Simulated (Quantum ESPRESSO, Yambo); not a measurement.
Planning a run of Yambo 5.3.0 on Mg2Si (Fm-3m). The input:

```
HF_and_locXC
gw0
dyson
ppa
em1d
rim_cut
RandQpts= 1000000
RandGvec= 1 RL
EXXRLvcs= 76 Ry
VXCRLvcs= 304 Ry
Chimod= "HARTREE"
% BndsRnXp
 1 | 157 |
%
NGsBlkXp= 12 Ry
% LongDrXp
 1 | 1 | 1 |
%
% GbndRnge
 1 | 157 |
%
DysSolver= "n"
ExtendOut
PPAPntXp= 27.21138 eV
% QPkrange
 1 | 1 | 11 | 14 |
 7 | 7 | 11 | 14 |
%
```

```sh
OMP_NUM_THREADS=1 mpirun -n 4 yambo -F gw1.in -J gw1 -C gw1 > gw1.log
```

The stored states that it reads are on a 4×4×4 mesh. The structure is cubic, space group Fm-3m (No. 225). Conventional cell: a = 6.350 Å, b = 6.350 Å, c = 6.350 Å, α = 90.00°, β = 90.00°, γ = 90.00°. Nearest to Mg lie 4 Si at 2.75 Å. Si has 8 Mg at 2.75 Å nearest. Farther neighbours are not listed.

Q: How long will it take on 4 MPI ranks of Arm Neoverse V1, shared host, and how much memory?

It took 2.7 min; on shared hardware allow 81 s to 5.4 min. Peak host memory was 1.7 GiB.

The screening grows as filled bands × empty bands × pairs of k points, times the square of the screening basis for the matrix.

[Paths, hosts, dates, memory and timing lines, banners, echoed tables and standing remarks are left out of the program output.]

[Logs are printed without paths, hosts, clocks, repeated set-up lines and the standing remarks that a program may print on its own settings, such as how far it seeks lower states.]

[Runs of the session that timed out or met a known fault of the program may be left out.]

[Hosts, paths, dates, database ids (printed as entryN), source tags and the programs' standing remarks are cut or masked in the printed files.]

[This study's Quantum ESPRESSO runs used version 7.5.]
